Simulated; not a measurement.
## GdY3: parallel and opposed starts

A self-consistent run ends on one state, which hangs on the start. Several orders of GdY3 are therefore started and their energies compared.

Main program and level: unnamed code; PBEsol with U = 4.8 eV on Gd f; plane-wave spin-polarised DFT, collinear, default PAW files, self-consistent single point.

## (1) The structure

Symmetry: I4/mmm, No. 139, tetragonal system. The conventional cell has a = 5.030 Å, b = 5.030 Å, c = 10.690 Å, α = 90.00°, β = 90.00°, γ = 90.00°. Y has 8 Y at 3.56 to 3.67 Å and 4 Gd at 3.67 Å nearest. Nearest to Y lie 4 Gd at 3.56 Å and 8 Y at 3.67 Å. Nearest to Gd lie 12 Y at 3.56 to 3.67 Å. Farther neighbours are not listed.

## (2) Run 1 (ferro +)

The first start has every moment pointing the same way.

input.yaml reads:

```yaml
crystal:
  lattice:
    - [-2.51476765, 2.51476765, 5.34518718]
    - [2.51476765, -2.51476765, 5.34518718]
    - [2.51476765, 2.51476765, -5.34518718]
  atoms:
    - { symbol: "Y", position: [0.75, 0.25, 0.5] }
    - { symbol: "Y", position: [0.25, 0.75, 0.5] }
    - { symbol: "Y", position: [0.5, 0.5, 0.0] }
    - { symbol: Gd, position: [0.0, 0.0, 0.0], spin: 7.0 }
magnetization:
  spin_polarized: true
kpoints:
  mp_grid: { grid: [10, 10, 10] }
hamiltonian:
  xc: pbesol
  hubbard: { sites: [{ species: Gd, l: f, u_eff: 4.8 }] }
scf:
  occupations: { method: fermi_dirac, width: 0.1 }
checkpoint:
  write: ground.run
  compress: false
  write_wavefunctions: false
  write_every: 100000
```

Launch:

```console
$ dft run input.yaml --threads 2 --pin off --max-ram 5120MiB --backend cpu --events-out ev --progress --plain --runs-dir out
```

Numbers of over 12 decimals in the logs are rounded to 6 here.

The program printed:

```text
Y: projections on atomic orbitals take those of the free atom [Ar 3d10] 4s2 4p6 4d1 5s2, of charge +0.00 (hamiltonian.pseudopotentials.projection_atoms); the dataset's partial waves leave at most 3.7e-6 of an orbital's norm unspanned inside its sphere
Gd: projections on atomic orbitals take those of the free atom [Kr 4d10] 4f7 5s2 5p6 5d1 6s2, of charge +0.00 (hamiltonian.pseudopotentials.projection_atoms); the dataset's partial waves leave at most 2.5e-4 of an orbital's norm unspanned inside its sphere
Engine: dft, aarch64-unknown-linux-gnu
Pseudopotentials: kind: paw
Pseudopotential: Y, paw, valence charge 11, recommended cutoff 420 eV (normal), Y.paw
Pseudopotential: Gd, paw, valence charge 18, recommended cutoff 420 eV (normal), Gd.paw
Functional definition: PBEsol
  exchange = pbesol_x
  correlation = pbesol_c
Crystal: 4 atoms, lattice volume = 135.213 Å³
Basis set: ecut = 420 eV, 2629 PW (Γ)
Bands: 35, of which v1, the nominal top of the filled ones, is band 26 counted from 1 (25 counted from 0)
Symmetry: 16 space group operations
Space group: I4/mmm (ITA 139), of the structure as read, at distance tolerance 5.1e-5 Å
Magnetic group: BNS 139.531 (UNI 1191), of the structure as read, at distance tolerance 5.1e-5 Å
k-points: 102 of 1000
Non-local potential: Y, projectors of the file, l = 0: 3, l = 1: 2, l = 2: 2, l = 3: 1
Non-local potential: Gd, projectors of the file, l = 0: 3, l = 1: 2, l = 2: 2, l = 3: 3
PAW form: soft (Blöchl's): semilocal exchange-correlation on the pseudo side does not see the compensation charge
PAW frozen core: Y, regenerated for the run's functional, and the local potential with it (the file was generated under x = pbe(κ = 0.804, μ = 0.219515), c = pbe(β = 0.066725))
PAW frozen core: Gd, regenerated for the run's functional, and the local potential with it (the file was generated under x = pbe(κ = 0.804, μ = 0.219515), c = pbe(β = 0.066725))
PAW one-centre angular grid: Y, 590 points (default); XC on 64 Gauss nodes
PAW one-centre angular grid: Gd, 590 points (default); XC on 64 Gauss nodes
Initial density: superposition of atomic densities (chi_scale 0.1, normalization cell)
Starting moments: Σ|m| = 7 μB on 1 of 4 sites
Initial wavefunctions: pseudopotential atomic-orbital guess
Functional: x = pbesol(κ = 0.804, μ = 0.123457), c = pbesol(β = 0.046)
iter 1 solved again at ethr=1.75e-3 eV; its pass at ethr=3.10e-3 eV (dr2=8.93e-1 eV) is discarded
SCF iter   1: F=—  HF=-20611.915288 eV  |F-HF|=—  |Δ(HF+E_count)|=         —  Δρ=2.64e-2 (↑7.35e-3 ↓2.64e-2)  dr2=8.98e-1  dr2_m=2.88e-1  M=7.414 μB ∫|m|=7.497 μB  β_m=0.30  ethr=1.75e-3  ⟨swp⟩=1.0  Hψ=36031  notcnv=0
Mixer restart at iter 1: flushing history
preconditioner: auto → Kerker (q_TF=auto, 2.319 Å⁻¹)  [metal: Δε(μ)=0.001 eV  Ē_g=5.617 eV  σ=0.100 eV  W_gap=0.00  n_scr=30 (ndim 8)  ℏωp=13.9 eV  f_vac=0.000  D(μ)=7.40/eV (n_scr^D=68)]
spin=Collinear: Kerker preconditioning applied to the charge; magnetization (m = ρ↑ − ρ↓) channel mixes plain (no charge-response kernel on spin).
SCF iter   2: F=—  HF=-20612.358068 eV  |F-HF|=—  |Δ(HF+E_count)|=   4.43e-1  Δρ=2.09e-2 (↑7.03e-3 ↓2.09e-2)  dr2=5.18e-1  dr2_m=2.04e-1  M=7.467 μB ∫|m|=7.585 μB  β_m=0.51  ethr=1.75e-3  ⟨swp⟩=3.3  Hψ=13264  notcnv=0  defer=2
SCF iter   3: F=—  HF=-20612.970845 eV  |F-HF|=—  |Δ(HF+E_count)|=   6.13e-1  Δρ=4.62e-3 (↑2.70e-3 ↓4.62e-3)  dr2=7.32e-2  dr2_m=2.28e-3  M=7.641 μB ∫|m|=7.806 μB  β_m=0.53  ethr=1.02e-3  ⟨swp⟩=4.1  Hψ=19263  notcnv=0  defer=7
SCF iter   4: F=—  HF=-20612.953934 eV  |F-HF|=—  |Δ(HF+E_count)|=   1.69e-2  Δρ=1.70e-3 (↑1.27e-3 ↓1.70e-3)  dr2=9.07e-3  dr2_m=1.53e-3  M=7.718 μB ∫|m|=7.894 μB  β_m=0.77  ethr=1.43e-4  ⟨swp⟩=3.5  Hψ=18839  notcnv=0  defer=2
SCF iter   5: F=—  HF=-20612.966235 eV  |F-HF|=—  |Δ(HF+E_count)|=   1.23e-2  Δρ=6.96e-4 (↑4.74e-4 ↓6.96e-4)  dr2=1.99e-3  dr2_m=1.20e-4  M=7.732 μB ∫|m|=7.900 μB  β_m=0.87  ethr=1.78e-5  ⟨swp⟩=3.0  Hψ=15316  notcnv=0  defer=3
SCF iter   6: F=—  HF=-20612.966251 eV  |F-HF|=—  |Δ(HF+E_count)|=   1.53e-5  Δρ=2.19e-4 (↑1.62e-4 ↓2.19e-4)  dr2=1.57e-4  dr2_m=2.33e-5  M=7.765 μB ∫|m|=7.930 μB  β_m=0.94  ethr=3.90e-6  ⟨swp⟩=2.6  Hψ=14076  notcnv=0  defer=1
SCF iter   7: F=—  HF=-20612.966341 eV  |F-HF|=—  |Δ(HF+E_count)|=   9.00e-5  Δρ=4.55e-5 (↑4.55e-5 ↓3.78e-5)  dr2=3.94e-6  dr2_m=1.64e-6  M=7.782 μB ∫|m|=7.945 μB  β_m=0.97  ethr=3.09e-7  ⟨swp⟩=2.2  Hψ=12499  notcnv=0
SCF iter   8: F=—  HF=-20612.966348 eV  |F-HF|=—  |Δ(HF+E_count)|=   7.26e-6  Δρ=1.86e-5 (↑1.48e-5 ↓1.86e-5)  dr2=7.09e-7  dr2_m=2.76e-7  M=7.788 μB ∫|m|=7.949 μB  β_m=0.98  ethr=7.73e-9  ⟨swp⟩=2.0  Hψ=12894  notcnv=0
SCF iter   9: F=—  HF=-20612.966349 eV  |F-HF|=—  |Δ(HF+E_count)|=   1.35e-6  Δρ=7.40e-6 (↑6.48e-6 ↓7.40e-6)  dr2=9.51e-8  dr2_m=5.20e-8  M=7.790 μB ∫|m|=7.951 μB  β_m=0.99  ethr=1.39e-9  ⟨swp⟩=2.1  Hψ=11190  notcnv=0
SCF iter  10: F=-20612.966350 eV  HF=-20612.966350 eV  |F-HF|=7.71e-9  |Δ(HF+E_count)|=   2.95e-7  Δρ=2.12e-6 (↑2.06e-6 ↓2.12e-6)  dr2=6.55e-9  dr2_m=4.87e-9  M=7.792 μB ∫|m|=7.952 μB  ethr=1.87e-10  ⟨swp⟩=1.4  Hψ=21220  notcnv=0
SCF 1 converged in 10 iterations: F = -20612.966350 eV  dr2 = 6.55e-9
  greatest PAW one-centre occupation: 0.999 electrons in one spin orbital (limit 2), on the Gd atom at site 3 (counted from 0), in its partial waves of l = 0
SCF converged after 10 iterations
Magnetization: 7.7921 μB (29.3961 up, 21.6039 down)
Absolute magnetization: 7.9520 μB (∫|ρ↑−ρ↓|, with the PAW one-centre terms)
Spin contamination: 0.1862 ħ² per cell (⟨S²⟩ above its minimum at these occupations)
Per-site moments (μB) at R_I (Å): [(0.025402, 1.467023), (0.025402, 1.467023), (0.032455, 1.467023), (7.377813, 1.467023)]
Free energy (F): -20612.966350 eV
Harris-Foulkes:  -20612.966350 eV  (|F-HF|=7.71e-9)
Internal energy: -20612.740690 eV  (E = F + TS)
E sigma→0 (E₀):  -20612.853520 eV
Entropy (-TS):   -0.225660 eV (-56.415 meV/atom)
Fermi energy:    9.679888 eV
--- Per-component energies (eV) ---
  E_band       = -454.836125
  E_kinetic    = 1314.994616
  E_local      = -4242.137174  (includes V_loc(G=0)·N_el)
  E_nonlocal   = 444.107147
  E_hartree    = 1577.935242
  E_xc         = -744.166591
  E_vxc        = -843.398963  (∫ρ·V_xc dr)
  E_hubbard    = 0.032501  (on-site DFT+U / exact-exchange correction)
  E_vhub       = -16.749645  (the Hubbard potential's part of the band-sum identity)
  E_paw        = -14665.490335  (= ΣΔE_a)
  E_vpaw       = -267.520477  (= ΣTr[D̂ρ^β])
  E_aug_tail   = 0.000007  (compensation charges beyond the density's cutoff)
  E_ewald      = -4299.123592
  E_core_change = 1.107489  (= ΣΔE_core)
  E_smearing   = -0.225660  (= −TS)
  E_closure    = 0.000000  (closes the sum)
  Σ components = -20612.966350   (vs F -20612.966350, Δ=0.00e0)
Occupation matrices written to <dir>
```

The job ended after 34 s (2 threads of Arm Neoverse V2, shared host; peak memory 1.1 GiB).

Site moment by atom:

```
atom  site moment (μB)
  Y1              0.03
  Y2              0.03
  Y3              0.03
 Gd4              7.38
```

The run ends ferromagnetic, with moments up to 7.38 μB.

## (3) Run 2 (antiferro q=(0,0,1/2) +−)

Wavevectors q are in fractions of the reciprocal vectors of the first cell as typed.

Now an order with opposed moments, at the same cutoff and smearing.

This order needs a doubled cell of 8 atoms.

input.yaml, the sections that differ from step 2:

```yaml
crystal:
  lattice:
    - [-2.51476765, 2.51476765, 5.34518718]
    - [2.51476765, -2.51476765, 5.34518718]
    - [5.0295353, 5.0295353, -10.69037436]
  atoms:
    - { symbol: "Y", position: [0.75, 0.25, 0.25] }
    - { symbol: "Y", position: [0.75, 0.25, 0.75] }
    - { symbol: "Y", position: [0.25, 0.75, 0.25] }
    - { symbol: "Y", position: [0.25, 0.75, 0.75] }
    - { symbol: "Y", position: [0.5, 0.5, 0.0] }
    - { symbol: "Y", position: [0.5, 0.5, 0.5] }
    - { symbol: Gd, position: [0.0, 0.0, 0.0], spin: 7.0 }
    - { symbol: Gd, position: [0.0, 0.0, 0.5], spin: -7.0 }
kpoints:
  mp_grid: { grid: [10, 10, 5] }
# magnetization, hamiltonian, scf, checkpoint: as in step 2
```

The program printed:

```text
[...]
Crystal: 8 atoms, lattice volume = 270.426 Å³
Basis set: ecut = 420 eV, 5285 PW (Γ)
Bands: 70, of which v1, the nominal top of the filled ones, is band 51 counted from 1 (50 counted from 0)
Symmetry: 8 space group operations
[...]
k-points: 93 of 500
[...]
Starting moments: Σ|m| = 14 μB on 2 of 8 sites
Starting magnetic order: antiferromagnet; a translation exchanges its spin sublattices: spin-degenerate at every k-point
[...]
SCF iter  10: F=-41225.939139 eV  HF=-41225.939139 eV  |F-HF|=3.07e-8  |Δ(HF+E_count)|=   1.43e-6  Δρ=3.08e-6 (↑3.08e-6 ↓3.08e-6)  dr2=3.62e-8  dr2_m=1.83e-8  M=0.000 μB ∫|m|=15.979 μB  ethr=9.80e-11  ⟨swp⟩=2.0  Hψ=21587  notcnv=0
SCF 1 converged in 10 iterations: F = -41225.939139 eV  dr2 = 3.62e-8
[...]
SCF converged after 10 iterations
Magnetization: 0.0000 μB (51.0000 up, 51.0000 down)
Absolute magnetization: 15.9805 μB (∫|ρ↑−ρ↓|, with the PAW one-centre terms)
[...]
Per-site moments (μB) at R_I (Å): [(-3.676972689103454e-16, 1.467023), (-4.928155828421025e-16, 1.467023), (-1.6053407432133855e-16, 1.467023), (-5.952320198588653e-16, 1.467023), (0.017382, 1.467023), (-0.017382, 1.467023), (7.395183, 1.467023), (-7.395183, 1.467023)]
Free energy (F): -41225.939139 eV
[...]
Internal energy: -41225.489481 eV  (E = F + TS)
E sigma→0 (E₀):  -41225.714310 eV
Entropy (-TS):   -0.449659 eV (-56.207 meV/atom)
Fermi energy:    9.682876 eV
[...]
Occupation matrices written to <dir>
```

It took 1.7 min on 2 threads; peak memory 2.9 GiB; 3.4 min of CPU time.

Site moment by atom:

```csv
atom,site moment (μB)
Y1,0.00
Y2,0.00
Y3,0.00
Y4,0.00
Y5,0.02
Y6,-0.02
Gd7,7.40
Gd8,-7.40
```

The run ends antiferromagnetic, with moments up to 7.40 μB, 0.805 meV an atom below the first run in free energy.

## (4) Order 3, typed as antiferro q=(1/2,1/2,1/2) +−

The density is converged from the given moments; the state reached depends on that start.

This order needs a doubled cell of 8 atoms.

This run holds the same structure in another cell (a 6.420 → 12.840 Å, b 6.420 → 10.690 Å, c 12.840 → 5.030 Å, α 133.9 → 90.0°, β 133.9 → 66.9°, γ 67.3 → 33.6°).

input.yaml, the sections that differ from step 3:

```yaml
crystal:
  lattice:
    - [-5.0295353, 5.0295353, 10.69037436]
    - [0.0, 0.0, 10.69037436]
    - [0.0, 5.0295353, 0.0]
  atoms:
    - { symbol: "Y", position: [0.0, 0.25, 0.5] }
    - { symbol: "Y", position: [0.5, 0.25, 0.5] }
    - { symbol: "Y", position: [0.5, 0.75, 0.5] }
    - { symbol: "Y", position: [0.0, 0.75, 0.5] }
    - { symbol: "Y", position: [0.0, 0.5, 0.0] }
    - { symbol: "Y", position: [0.5, 0.5, 0.0] }
    - { symbol: Gd, position: [0.0, 0.0, 0.0], spin: 7.0 }
    - { symbol: Gd, position: [0.5, 0.0, 0.0], spin: -7.0 }
kpoints:
  mp_grid: { grid: [5, 10, 10] }
# magnetization, hamiltonian, scf, checkpoint: as in step 3
```

The program printed:

```text
[...]
Free energy (F): -41225.935366 eV
[...]
Internal energy: -41225.491007 eV  (E = F + TS)
E sigma→0 (E₀):  -41225.713187 eV
Entropy (-TS):   -0.444359 eV (-55.545 meV/atom)
Fermi energy:    9.685774 eV
[...]
Occupation matrices written to <dir>
[key lines of the parts left out:]
SCF converged after 10 iterations
Magnetization: 0.0000 μB (51.0000 up, 51.0000 down)
```

Run time: 74 s. Hardware: 2 threads; peak memory 2.1 GiB.

Site moment by atom:

```
atom  site moment (μB)
  Y1              0.00
  Y2              0.00
  Y3              0.00
  Y4              0.00
  Y5             -0.09
  Y6              0.09
 Gd7              7.39
 Gd8             -7.39
```

The run ends antiferromagnetic, with moments up to 7.39 μB, 0.333 meV an atom below the first run in free energy.

## (5) Order 4, typed as antiferro q=(0,1/2,0) +−

The density is converged from the given moments; the state reached depends on that start.

The cell is doubled to 8 atoms to hold this order.

This run holds the same structure in another cell (a 12.840 → 6.420 Å, b 10.690 → 12.840 Å, c 5.030 → 6.420 Å, α 90.0 → 133.9°, β 66.9 → 133.9°, γ 33.6 → 67.3°).

input.yaml, the sections that differ from step 4:

```yaml
crystal:
  lattice:
    - [-2.51476765, 2.51476765, 5.34518718]
    - [5.0295353, -5.0295353, 10.69037436]
    - [2.51476765, 2.51476765, -5.34518718]
  atoms:
    - { symbol: "Y", position: [0.75, 0.125, 0.5] }
    - { symbol: "Y", position: [0.75, 0.625, 0.5] }
    - { symbol: "Y", position: [0.25, 0.375, 0.5] }
    - { symbol: "Y", position: [0.25, 0.875, 0.5] }
    - { symbol: "Y", position: [0.5, 0.25, 0.0] }
    - { symbol: "Y", position: [0.5, 0.75, 0.0] }
    - { symbol: Gd, position: [0.0, 0.0, 0.0], spin: 7.0 }
    - { symbol: Gd, position: [0.0, 0.5, 0.0], spin: -7.0 }
kpoints:
  mp_grid: { grid: [10, 5, 10] }
# magnetization, hamiltonian, scf, checkpoint: as in step 4
```

The program printed:

```text
[...]
Crystal: 8 atoms, lattice volume = 270.426 Å³
Basis set: ecut = 420 eV, 5259 PW (Γ)
Bands: 70, of which v1, the nominal top of the filled ones, is band 51 counted from 1 (50 counted from 0)
Symmetry: 4 space group operations
[...]
k-points: 141 of 500
[...]
Starting moments: Σ|m| = 14 μB on 2 of 8 sites
[...]
Free energy (F): -41225.955814 eV
[...]
Internal energy: -41225.516996 eV  (E = F + TS)
E sigma→0 (E₀):  -41225.736405 eV
Entropy (-TS):   -0.438818 eV (-54.852 meV/atom)
Fermi energy:    9.688810 eV
[...]
Occupation matrices written to <dir>
[key lines of the parts left out:]
SCF converged after 10 iterations
Magnetization: 0.0000 μB (51.0000 up, 51.0000 down)
```

Elapsed: 2.7 min, on 2 threads; peak memory 3.8 GiB; 5.4 min of CPU time.

The run ends antiferromagnetic, with moments up to 7.43 μB, 2.89 meV an atom below the first run in free energy.

## (6) Ranking

Lowest of the starts tried; no proof of the ground state. Ranking, by row:

```csv
typed order,final state,order kept,energy over the lowest (meV an atom),energy (meV a magnetic atom),largest moment (μB),net moment (μB a cell),atoms
"antiferro q=(0,1/2,0) +-",antiferromagnetic,yes,0,0,7.428,0,8
"antiferro q=(0,0,1/2) +-",antiferromagnetic,yes,2.084,8.337,7.395,0,8
"antiferro q=(1/2,1/2,1/2) +-",antiferromagnetic,yes,2.556,10.22,7.388,0,8
ferro +,ferromagnetic,yes,2.889,11.56,7.378,7.792,4
```

## (7) Outcome

```
lowest state found                : antiferromagnetic (typed antiferro q=(0,1/2,0) +−)
largest site moment in that state : 7.43 μB
net moment a cell in that state   : 0 μB
next state                        : antiferromagnetic, 8.34 meV a magnetic atom higher
```

**Reading.** Of the runs that finished, the antiferromagnetic state from the start «antiferro q=(0,1/2,0) +−» lies lowest, with moments up to 7.43 μB, 8.3 meV a magnetic atom below the next, another antiferromagnetic state. The moments on Gd change by no more than 1 % between the orders, so they keep their size. These are free energies at a smearing of 0.1 eV; extrapolated to zero width the step to the next state is 11.0 meV a magnetic atom.

**Limits.** Only free energies at a smearing of 0.1 eV are compared; with states at the Fermi level the differences shift at zero width. Only 4 distinct end states were reached, which is no proof of the ground state: further patterns and wavevectors are not in the ranking. The cell is a computed entry of a database, at its computed volume; whether it is the phase that this substance takes at low temperature was not checked, so the results belong to this structure alone. The 4f shell is half filled, so it carries no orbital moment to first order.

[Logs and program files are shortened in this print: banners, set-up blocks, solver, clock and traceback lines can be left out without a mark of their own.]

[Logs are printed without paths, hosts, clocks, repeated set-up lines and the standing remarks that a program may print on its own settings, such as how far it seeks lower states.]

[Hosts, paths, dates, database ids (printed as entryN), source tags and the programs' standing remarks are cut or masked in the printed files.]

[Where a cell is said to come from a database of computed structures, the database is the Materials Project.]
